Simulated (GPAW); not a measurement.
An input for GPAW 26.7.0 (CdCl2 (R-3m)):

```python
import json
import numpy as np
from gpaw.mpi import world
from gpaw.response.g0w0 import G0W0

gw = G0W0('full.gpw',
    filename='gw',
    kpts=[0, 10],
    bands=(11, 15),
    ecut=65,
    nbands=88,
    integrate_gamma='WS',
    ppa=True)
gw.calculate()
res = {mode: {k: v for k, v in r.items() if k != 'sigma_eskwn'}
       for mode, r in gw.all_results.items()}

if world.rank == 0:
    with open('result.json', 'w') as f:
        json.dump(res, f, default=lambda x: x.tolist())
```

The database entry behind the starting cell has ideal inner coordinates that were not refined, so it need not match the best structure at ambient conditions.

```sh
mpirun -n 4 gpaw python run.py
```

The stored states that it reads are on a 4×4×4 mesh. It takes space group R-3m (No. 166, trigonal). Conventional cell: a = 3.850 Å, b = 3.850 Å, c = 17.460 Å, α = 90.00°, β = 90.00°, γ = 120.00°. Cd has 6 Cl at 2.66 Å nearest. Cl has 3 Cd at 2.66 Å nearest. Farther neighbours and most contacts between anions are not listed.

Question: Estimate wall time and host memory on 4 MPI ranks of Arm Neoverse V1, shared host.

It took 60 s; on shared hardware allow 30 s to 2 min. Peak host memory was 1.4 GiB.

The screening grows as filled bands × empty bands × pairs of k points, times the square of the screening basis for the matrix.

[Paths, hosts, dates, memory and timing lines, banners, echoed tables and standing remarks are left out of the program output.]

[Logs are printed without paths, hosts, clocks, repeated set-up lines and the standing remarks that a program may print on its own settings, such as how far it seeks lower states.]

[Runs of the session that timed out or met a known fault of the program may be left out.]

[Hosts, paths, dates, database ids (printed as entryN), source tags and the programs' standing remarks are cut or masked in the printed files.]
